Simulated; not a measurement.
**Bi3.2O66.1Te30.6 (186 atoms): melt and quench**

Aim: cool Bi3.2O66.1Te30.6 (186 atoms) from the melt with forces from DFT, and see what structure freezes in.

Main program and level: unnamed code; Kohn-Sham DFT, r2SCAN+D3(BJ), PAW (set soft_2), plane waves.

Measured values to set the calculation against. The density of a melt-quenched bismuth tellurite glass with 5 mol% Bi2O3 was measured by immersion in water (“Optical Properties of Bismuth Tellurite Based Glass”, 2012, PMC3344235): density 5.43 g/cm³; optical gap 2.4 eV (by optical absorption, Tauc plot (indirect)).

## (1) The structure

The cell holds 186 atoms: 6 Bi, 123 O and 57 Te. Cell: a = 14.751 Å, b = 14.751 Å, c = 14.751 Å, α = 90.0°, β = 90.0°, γ = 90.0°. 186 atoms (6 Bi, 123 O, 57 Te) packed at random in a cube at 5.43 g/cm³ and pushed apart as soft spheres, cations and anions kept from their own kind; a start for melting by ab initio MD, not an equilibrated structure. The starting density is a measured one.

Before any run, some limits are plain. Only the Γ point is sampled, in a cell whose shortest periodic width is 15 Å. No spin–orbit coupling is included, so levels derived from the heavy atoms are approximate.

## (2) Single point at the start

The forces at the start show how far the geometry lies from a minimum of this functional.

Input file input.yaml:

```yaml
crystal:
  lattice:
    - [14.7506, 0.0, 0.0]
    - [0.0, 14.7506, 0.0]
    - [0.0, 0.0, 14.7506]
  atoms:
    - { symbol: Bi, position: [0.58758, 0.03464, 0.26219] }
    - { symbol: Bi, position: [0.73634, 0.36406, 0.83427] }
    - { symbol: Bi, position: [0.45749, 0.40563, 0.66401] }
    - { symbol: Bi, position: [0.1062, 0.54616, 0.93361] }
    - { symbol: Bi, position: [0.83442, 0.87354, 0.37946] }
    - { symbol: Bi, position: [0.95862, 0.31935, 0.67895] }
    - { symbol: O, position: [0.93691, 0.61242, 0.5712] }
    - { symbol: O, position: [0.0268, 0.42436, 0.94254] }
    - { symbol: O, position: [0.90872, 0.78444, 0.49784] }
    - { symbol: O, position: [0.83875, 0.42214, 0.62103] }
    - { symbol: O, position: [0.82312, 0.55976, 0.39667] }
    - { symbol: O, position: [0.20973, 0.44875, 0.93854] }
    - { symbol: O, position: [0.63878, 0.02496, 0.63706] }
    - { symbol: O, position: [0.60473, 0.15576, 0.18972] }
    - { symbol: O, position: [0.04396, 0.47227, 0.27132] }
    - { symbol: O, position: [0.16145, 0.12559, 0.02199] }
    - { symbol: O, position: [0.43987, 0.2502, 0.79943] }
    - { symbol: O, position: [0.45819, 0.59876, 0.53361] }
    - { symbol: O, position: [0.46647, 0.16435, 0.66586] }
    - { symbol: O, position: [0.89288, 0.72049, 0.09701] }
    - { symbol: O, position: [0.02078, 0.27792, 0.14212] }
    - { symbol: O, position: [0.99903, 0.99207, 0.69406] }
    - { symbol: O, position: [0.65099, 0.82624, 0.75879] }
    - { symbol: O, position: [0.90841, 0.22024, 0.59023] }
    - { symbol: O, position: [0.04644, 0.63035, 0.41527] }
    - { symbol: O, position: [0.59888, 0.33773, 0.85925] }
    - { symbol: O, position: [0.69767, 0.72607, 0.11395] }
    - { symbol: O, position: [0.9693, 0.97916, 0.34941] }
    - { symbol: O, position: [0.86047, 0.22651, 0.87372] }
    - { symbol: O, position: [0.04964, 0.70958, 0.17938] }
    - { symbol: O, position: [0.38739, 0.72225, 0.63072] }
    - { symbol: O, position: [0.47994, 0.66696, 0.20717] }
    [... 148 atom lines left out ...]
    - { symbol: Te, position: [0.77487, 0.4051, 0.43197] }
    - { symbol: Te, position: [0.97255, 0.59343, 0.20454] }
    - { symbol: Te, position: [0.62129, 0.65136, 0.2526] }
    - { symbol: Te, position: [0.50187, 0.38229, 0.47432] }
    - { symbol: Te, position: [0.91094, 0.69376, 0.3615] }
    - { symbol: Te, position: [0.31762, 0.24822, 0.85791] }
kpoints:
  mp_grid: { grid: [1, 1, 1] }
hamiltonian:
  xc: r2scan
  dispersion: d3bj
scf:
  occupations: { method: fermi_dirac, width: 0.155 }
output:
  forces: true
```

Launch:

```
dft run input.yaml --threads 32 --pin off --max-ram 92160MiB --backend cuda --events-out ev --progress --plain --runs-dir out --max-vram 78GiB
```

Log:

```text
Warning: the engine holds no damping parameters fitted to this dispersion correction and functional, so the run takes those fitted to r2scan beside the three-body term, which d3bj leaves out (hamiltonian.dispersion, under Limitations)
band count auto-derived: 1078 (N_el = 1740.0; filled up to band 870; 1056 by the electrons, moments and atoms)
Engine: dft, aarch64-unknown-linux-gnu
Pseudopotentials: kind: paw
Pseudopotential: Bi, paw, valence charge 15, recommended cutoff 500 eV (meta_gga), Bi.paw
Pseudopotential: O, paw, valence charge 6, recommended cutoff 500 eV (meta_gga), O.paw
Pseudopotential: Te, paw, valence charge 16, recommended cutoff 500 eV (meta_gga), Te.paw
[... 6 lines on functional and potentials left out ...]
device memory: the entry about to start is reckoned to put 11.9 GiB on a device that reports 177.6 GiB free (of which the cap on the GPU budget leaves the run 78.0 GiB)
GPU FFT provider: cuFFT
GPU libraries: cuBLAS 13.8.1, cuFFT 12.4.0, cuSOLVER 12.3.2
GPU matrix products: emulated (plane waves: as basis.precision tells), large ones in fixed point in workspaces of 1.00 GiB
Crystal: 186 atoms, lattice volume = 3209.439 Å³
Basis set: ecut = 500 eV, 81313 PW (Γ), exchange–correlation on 432×432×432 points (64 copies of the dense FFT grid, shifted against one another)
Bands: 1078, of which v1, the nominal top of the filled ones, is band 870 counted from 1 (869 counted from 0)
Symmetry: 1 space group operations
Space group: P1 (ITA 1), of the structure as read, at distance tolerance 1.5e-4 Å
k-points: 1
[... 10 lines on functional and potentials left out ...]
Initial density: superposition of atomic densities (neutral atoms: chi_scale 0, normalization atom), corrected by the library's trained network
Initial wavefunctions: pseudopotential atomic-orbital guess
GPU buffer pool allocated for 1259712 grid points (all kernels)
GPU transforms: local potential and band sums: pruned to the plane-wave sphere, on 108×108×108
Functional: x = r2scan, c = r2scan; τ floored in thin density (d = 2e-4 eV/Å³)
SCF iter   1: F=—  HF=-542731.751451 eV  |F-HF|=—  |Δ(HF+E_count)|=         —  Δρ=1.95e-2  dr2=2.63e1  dr2_τ=4.81e0  ethr=1.77e-3  ⟨swp⟩=6.0  Hψ=4343  notcnv=0  defer=23
preconditioner: auto → LDOS  [metal: Δε(μ)=0.013 eV  Ē_g=10.954 eV  σ=0.155 eV  W_gap=0.02  n_scr=798 (ndim 8)  ℏωp=21.8 eV  f_vac=0.093  D(μ)=114.19/eV (n_scr^D=894)  β→1.0]
SCF iter   2: F=—  HF=-542732.830544 eV  |F-HF|=—  |Δ(HF+E_count)|=    1.08e0  Δρ=9.73e-3  dr2=4.96e0  dr2_τ=8.93e-1  ethr=1.51e-3  ⟨swp⟩=2.0  Hψ=1332  notcnv=0  defer=62
SCF iter   3: F=—  HF=-542732.544881 eV  |F-HF|=—  |Δ(HF+E_count)|=   2.86e-1  Δρ=2.78e-3  dr2=4.00e-1  dr2_τ=2.73e-2  ethr=2.85e-4  ⟨swp⟩=2.0  Hψ=1901  notcnv=0  defer=62
SCF iter   4: F=—  HF=-542732.520692 eV  |F-HF|=—  |Δ(HF+E_count)|=   2.42e-2  Δρ=8.64e-4  dr2=3.55e-2  dr2_τ=2.69e-3  ethr=2.30e-5  ⟨swp⟩=2.0  Hψ=1706  notcnv=0  defer=62
SCF iter   5: F=—  HF=-542732.505982 eV  |F-HF|=—  |Δ(HF+E_count)|=   1.47e-2  Δρ=3.35e-4  dr2=5.31e-3  dr2_τ=5.12e-4  ethr=2.04e-6  ⟨swp⟩=2.0  Hψ=1777  notcnv=0  defer=62
SCF iter   6: F=—  HF=-542732.512542 eV  |F-HF|=—  |Δ(HF+E_count)|=   6.56e-3  Δρ=1.36e-4  dr2=8.46e-4  dr2_τ=4.55e-5  ethr=3.05e-7  ⟨swp⟩=2.0  Hψ=1610  notcnv=0  defer=62
SCF iter   7: F=—  HF=-542732.520818 eV  |F-HF|=—  |Δ(HF+E_count)|=   8.28e-3  Δρ=5.51e-5  dr2=1.36e-4  dr2_τ=9.14e-6  ethr=4.86e-8  ⟨swp⟩=2.0  Hψ=1358  notcnv=0  defer=62
SCF iter   8: F=—  HF=-542732.520810 eV  |F-HF|=—  |Δ(HF+E_count)|=   8.15e-6  Δρ=2.02e-5  dr2=1.79e-5  dr2_τ=9.12e-7  ethr=7.79e-9  ⟨swp⟩=2.0  Hψ=1932  notcnv=0  defer=62
SCF iter   9: F=—  HF=-542732.520810 eV  |F-HF|=—  |Δ(HF+E_count)|=   3.13e-7  Δρ=8.34e-6  dr2=3.22e-6  dr2_τ=1.72e-7  ethr=1.03e-9  ⟨swp⟩=2.0  Hψ=1112  notcnv=0  defer=62
SCF iter  10: F=-542732.520810 eV  HF=-542732.520810 eV  |F-HF|=3.10e-7  |Δ(HF+E_count)|=   6.50e-8  Δρ=2.98e-6  dr2=4.01e-7  dr2_τ=2.45e-8  ethr=5.75e-11  ⟨swp⟩=4.0  Hψ=2897  notcnv=0
SCF 1 converged in 10 iterations: F = -542732.520810 eV  dr2 = 4.01e-7
  greatest PAW one-centre occupation: 0.998 electrons in one spin orbital (limit 2), on the Te atom at site 137 (counted from 0), in its partial waves of l = 2
SCF converged after 10 iterations
Free energy (F): -542732.520810 eV
Harris-Foulkes:  -542732.520810 eV  (|F-HF|=3.10e-7)
Internal energy: -542722.769526 eV  (E = F + TS)
E sigma→0 (E₀):  -542727.645168 eV
Entropy (-TS):   -9.751284 eV (-52.426 meV/atom)
Fermi energy:    6.381785 eV
--- Per-component energies (eV) ---
  E_band       = -20807.993224
  E_kinetic    = 33143.297292
  E_local      = -143195.410657  (includes V_loc(G=0)·N_el)
  E_nonlocal   = -8461.744461
  E_hartree    = 72403.763976
  E_xc         = -16179.192011
  E_vxc        = -20016.677777  (∫ρ·V_xc dr)
  E_paw        = -350783.699419  (= ΣΔE_a)
  E_vpaw       = -28411.611550  (= ΣTr[D̂ρ^β])
  E_aug_tail   = 0.112667  (compensation charges beyond the density's cutoff)
  E_vtau       = 1326.500741  (kinetic-family band-sum trace: ∫τ·v_τ [+ j·A + Jᵃ·Aᵃ] dr)
  E_ewald      = -129649.647810
  E_disp       = -17.810416  (pairwise vdW)
  E_core_change = 17.561312  (= ΣΔE_core)
  E_smearing   = -9.751284  (= −TS)
  E_closure    = -0.000000  (closes the sum)
  Σ components = -542732.520810   (vs F -542732.520810, Δ=0.00e0)
--- Forces (eV/Å), atoms counted from 1 ---
[... 186 lines of forces left out ...]
  max |Σ_I F_I| component: 1.51e-4 eV/Å
```

The job ended after 3.2 s (1 × NVIDIA GB200 with 32 threads of Arm Neoverse V2, shared host; peak memory 1.9 GiB; 9.5 s of CPU time).

That memory is the host's; the program planned up to 11.9 GiB on the GPU. Forces of this run were stored rounded, and per-atom blocks of the log weren't kept.

Notices of the run: dispersion damping borrowed.

The run gave:

| Item | Value |
| --- | --- |
| free energy | -542732.5208 eV |
| free energy per atom | -2917.9168 eV/atom |
| SCF cycles | 10 |
| r.m.s. force component | 1.77 eV/Å |
| longest force | 6.804 eV/Å |
| Fermi energy | 6.382 eV |

The r.m.s. force component of 1.8 eV/Å sets the starting point.

Length of the force by element:

```csv
element,coordination,atoms,mean length of the force (eV/Å),spread,least,most
Bi,all,6,4.65,1.66,1.86,6.76
O,all,123,2.27,0.913,0.231,4.34
Te,all,57,3.59,1.52,0.675,6.80
```

## (3) Melting at 1800 K

The random start is held at a high temperature, to make it forget its packing.

Edit input.yaml of step 2 so:

```diff
@@ -16 +16,8 @@
   forces: true
+md:
+  timestep: 2
+  n_steps: 100
+  ensemble: nvt_langevin
+  temperature: 1800
+  initial_velocities: maxwell_boltzmann
+  seed: 9529
```

Log:

```text
Warning: md: disabling space-group detection — thermal motion breaks the input geometry's symmetry, so no spatial operation reduces the k-mesh or symmetrises the density; time reversal is kept, so that k and −k are solved as one point where they differ and the mesh holds both, and exact exchange and, on two spinor components, a DFT+U term hold to it where the run has them: [...]
[...]
Crystal: 186 atoms, lattice volume = 3209.439 Å³
Basis set: ecut = 500 eV, 81313 PW (Γ), exchange–correlation on 432×432×432 points (64 copies of the dense FFT grid, shifted against one another)
Bands: 1078, of which v1, the nominal top of the filled ones, is band 870 counted from 1 (869 counted from 0)
Symmetry: 1 space group operations
k-points: 1
[...]
SCF iter   1: F=—  HF=-542731.751457 eV  |F-HF|=—  |Δ(HF+E_count)|=         —  Δρ=1.95e-2  dr2=2.63e1  dr2_τ=4.81e0  ethr=1.77e-3  ⟨swp⟩=6.0  Hψ=4343  notcnv=0  defer=23
[...]
SCF iter   2: F=—  HF=-542732.830542 eV  |F-HF|=—  |Δ(HF+E_count)|=    1.08e0  Δρ=9.73e-3  dr2=4.96e0  dr2_τ=8.93e-1  ethr=1.51e-3  ⟨swp⟩=2.0  Hψ=1332  notcnv=0  defer=62
[...]
SCF iter  11: F=-542732.520810 eV  HF=-542732.520810 eV  |F-HF|=5.63e-8  |Δ(HF+E_count)|=   9.66e-9  Δρ=1.24e-6  dr2=7.13e-8  dr2_τ=5.05e-9  ethr=5.75e-12  ⟨swp⟩=4.0  Hψ=3009  notcnv=0
SCF 1 converged in 11 iterations: F = -542732.520810 eV  dr2 = 7.13e-8
[...]
md step     0: t =     0.00 fs  T =  1790.3 K  F+E_penalty+E_count = -542732.52081016 eV  E_kin = 43.043580 eV  (11 SCF iters)
[... from here on, the SCF cycles and remarks between the steps are left out ...]
md step     4: t =     8.00 fs  T =  2293.3 K  F+E_penalty+E_count = -542745.20165268 eV  E_kin = 55.135942 eV  (12 SCF iters)
md step    12: t =    24.00 fs  T =  3902.1 K  F+E_penalty+E_count = -542793.35224975 eV  E_kin = 93.816883 eV  (11 SCF iters, 3 dispersion substeps)
md step    20: t =    40.00 fs  T =  3954.3 K  F+E_penalty+E_count = -542813.60824109 eV  E_kin = 95.070193 eV  (18 SCF iters, 3 dispersion substeps)
md step    28: t =    56.00 fs  T =  4210.4 K  F+E_penalty+E_count = -542834.66386472 eV  E_kin = 101.227710 eV  (14 SCF iters, 3 dispersion substeps)
md step    36: t =    72.00 fs  T =  3784.0 K  F+E_penalty+E_count = -542840.26901456 eV  E_kin = 90.976260 eV  (13 SCF iters, 3 dispersion substeps)
md step    44: t =    88.00 fs  T =  3665.0 K  F+E_penalty+E_count = -542855.49356611 eV  E_kin = 88.116082 eV  (14 SCF iters, 3 dispersion substeps)
md step    52: t =   104.00 fs  T =  3129.6 K  F+E_penalty+E_count = -542858.44992954 eV  E_kin = 75.242025 eV  (13 SCF iters, 3 dispersion substeps)
md step    60: t =   120.00 fs  T =  3068.3 K  F+E_penalty+E_count = -542869.08935233 eV  E_kin = 73.768193 eV  (20 SCF iters, 3 dispersion substeps)
md step    68: t =   136.00 fs  T =  3040.1 K  F+E_penalty+E_count = -542871.86633911 eV  E_kin = 73.090324 eV  (12 SCF iters, 3 dispersion substeps)
md step    70: t =   140.00 fs  T =  3166.5 K  F+E_penalty+E_count = -542874.57669395 eV  E_kin = 76.130953 eV  (17 SCF iters, 3 dispersion substeps)
md step    72: t =   144.00 fs  T =  2942.9 K  F+E_penalty+E_count = -542872.80086109 eV  E_kin = 70.754384 eV  (15 SCF iters, 3 dispersion substeps)
md step    74: t =   148.00 fs  T =  2797.1 K  F+E_penalty+E_count = -542872.59946161 eV  E_kin = 67.249063 eV  (18 SCF iters, 3 dispersion substeps)
md step    76: t =   152.00 fs  T =  2712.8 K  F+E_penalty+E_count = -542870.82373103 eV  E_kin = 65.223152 eV  (13 SCF iters, 3 dispersion substeps)
md step    78: t =   156.00 fs  T =  2709.1 K  F+E_penalty+E_count = -542870.95951649 eV  E_kin = 65.134199 eV  (13 SCF iters, 3 dispersion substeps)
md step    80: t =   160.00 fs  T =  2681.5 K  F+E_penalty+E_count = -542873.68483709 eV  E_kin = 64.470591 eV  (16 SCF iters, 3 dispersion substeps)
md step    82: t =   164.00 fs  T =  2756.1 K  F+E_penalty+E_count = -542877.35452927 eV  E_kin = 66.262104 eV  (14 SCF iters, 3 dispersion substeps)
md step    84: t =   168.00 fs  T =  2728.6 K  F+E_penalty+E_count = -542879.96003088 eV  E_kin = 65.600939 eV  (17 SCF iters, 3 dispersion substeps)
md step    86: t =   172.00 fs  T =  2561.1 K  F+E_penalty+E_count = -542879.83371889 eV  E_kin = 61.574055 eV  (18 SCF iters, 3 dispersion substeps)
md step    88: t =   176.00 fs  T =  2623.4 K  F+E_penalty+E_count = -542882.26510652 eV  E_kin = 63.071686 eV  (16 SCF iters, 3 dispersion substeps)
md step    90: t =   180.00 fs  T =  2568.2 K  F+E_penalty+E_count = -542884.48483233 eV  E_kin = 61.745495 eV  (20 SCF iters, 3 dispersion substeps)
md step    92: t =   184.00 fs  T =  2579.2 K  F+E_penalty+E_count = -542885.78286549 eV  E_kin = 62.011067 eV  (14 SCF iters, 3 dispersion substeps)
md step    94: t =   188.00 fs  T =  2561.0 K  F+E_penalty+E_count = -542886.00088534 eV  E_kin = 61.572487 eV  (15 SCF iters, 3 dispersion substeps)
md step    96: t =   192.00 fs  T =  2549.2 K  F+E_penalty+E_count = -542886.78212314 eV  E_kin = 61.289069 eV  (14 SCF iters, 3 dispersion substeps)
md step    98: t =   196.00 fs  T =  2495.6 K  F+E_penalty+E_count = -542886.99981635 eV  E_kin = 60.000649 eV  (16 SCF iters, 3 dispersion substeps)
md step    99: t =   198.00 fs  T =  2428.0 K  F+E_penalty+E_count = -542886.54211177 eV  E_kin = 58.375896 eV  (17 SCF iters, 3 dispersion substeps)
md step   100: t =   200.00 fs  T =  2405.0 K  F+E_penalty+E_count = -542886.14847996 eV  E_kin = 57.821508 eV  (20 SCF iters, 3 dispersion substeps)
SCF converged after 20 iterations
the last check of whether an eigenvalue changes by more than its tolerance under the output density was not made (final_scf_spared)
Free energy (F): -542886.148480 eV
[...]
Internal energy: -542883.600047 eV  (E = F + TS)
E sigma→0 (E₀):  -542884.874263 eV
Entropy (-TS):   -2.548433 eV (-13.701 meV/atom)
Fermi energy:    6.985694 eV
[...]
--- Forces (eV/Å), atoms counted from 1 ---
[... 186 lines of forces left out ...]
  max |Σ_I F_I| component: 3.32e-4 eV/Å
--- MD trajectory: 100 steps, t = 0.0 → 200.0 fs ---
  final state: T = 2405.0 K   F+E_penalty+E_count = -542886.14847996 eV   E_kin = 57.821508 eV
```

Wall time 4.7 min (1 × NVIDIA GB200 with 32 threads); peak memory 2.3 GiB; 10 min of CPU time.

That memory is the host's.

The program notes that it switched symmetry off.

The trajectory, sampled:

```csv
time (fs),T (K),potential (meV/atom)
0.0,1790,0.0
12.0,2663,-129.1
28.0,4136,-370.3
40.0,3954,-436.0
56.0,4210,-549.2
66.0,3958,-567.5
76.0,3903,-613.9
92.0,3636,-670.4
104.0,3130,-677.0
120.0,3068,-734.2
132.0,3097,-734.2
144.0,2943,-754.2
160.0,2682,-758.9
172.0,2561,-792.0
188.0,2561,-825.2
200.0,2405,-826.0
```

Mean square displacement from the first frame to the last: Bi 0.65 Å², O 2.7 Å², Te 1.0 Å².

Mean square displacement against time lag:

```csv
time lag (fs),Bi (Å²),O (Å²),Te (Å²)
2.0,1.3e-4,0.00204,2.6e-4
6.0,0.00120,0.0181,0.00232
10.0,0.00332,0.0485,0.00638
14.0,0.00647,0.0908,0.0124
22.0,0.0158,0.199,0.0297
26.0,0.0219,0.259,0.0408
30.0,0.0289,0.321,0.0535
34.0,0.0368,0.383,0.0676
38.0,0.0456,0.445,0.0830
42.0,0.0553,0.506,0.0997
46.0,0.0657,0.568,0.118
54.0,0.0888,0.693,0.156
58.0,0.101,0.756,0.177
62.0,0.115,0.819,0.198
66.0,0.128,0.881,0.221
70.0,0.143,0.942,0.244
74.0,0.158,1.00,0.267
78.0,0.174,1.06,0.291
86.0,0.206,1.17,0.340
90.0,0.224,1.23,0.365
94.0,0.241,1.28,0.390
100.0,0.269,1.36,0.429
```

Over the second half of 200 fs the temperature averages 2857 K, falling from about 3172 to 2526 K (means over the first and last quarter of that half). From first frame to last O has the largest mean square displacement, 2.7 Å² at the end; the farthest move is 3.88 Å. By the end of the lags followed (0.10 ps), the least mobile element has a mean square displacement of 0.27 Å², too little over such short lags to show that the memory of the start is lost. The mean temperature of 2857 K lies well off the 1800 K of the input, so the thermostat hasn't yet brought the run to equilibrium. The run spans 0.20 ps, too short for its means to be equilibrium values.

(Continued in part 2 of 5.)

[Logs are printed without paths, hosts, clocks, repeated set-up lines and the standing remarks that a program may print on its own settings, such as how far it seeks lower states.]

[Hosts, paths, dates, database ids (printed as entryN), source tags and the programs' standing remarks are cut or masked in the printed files.]
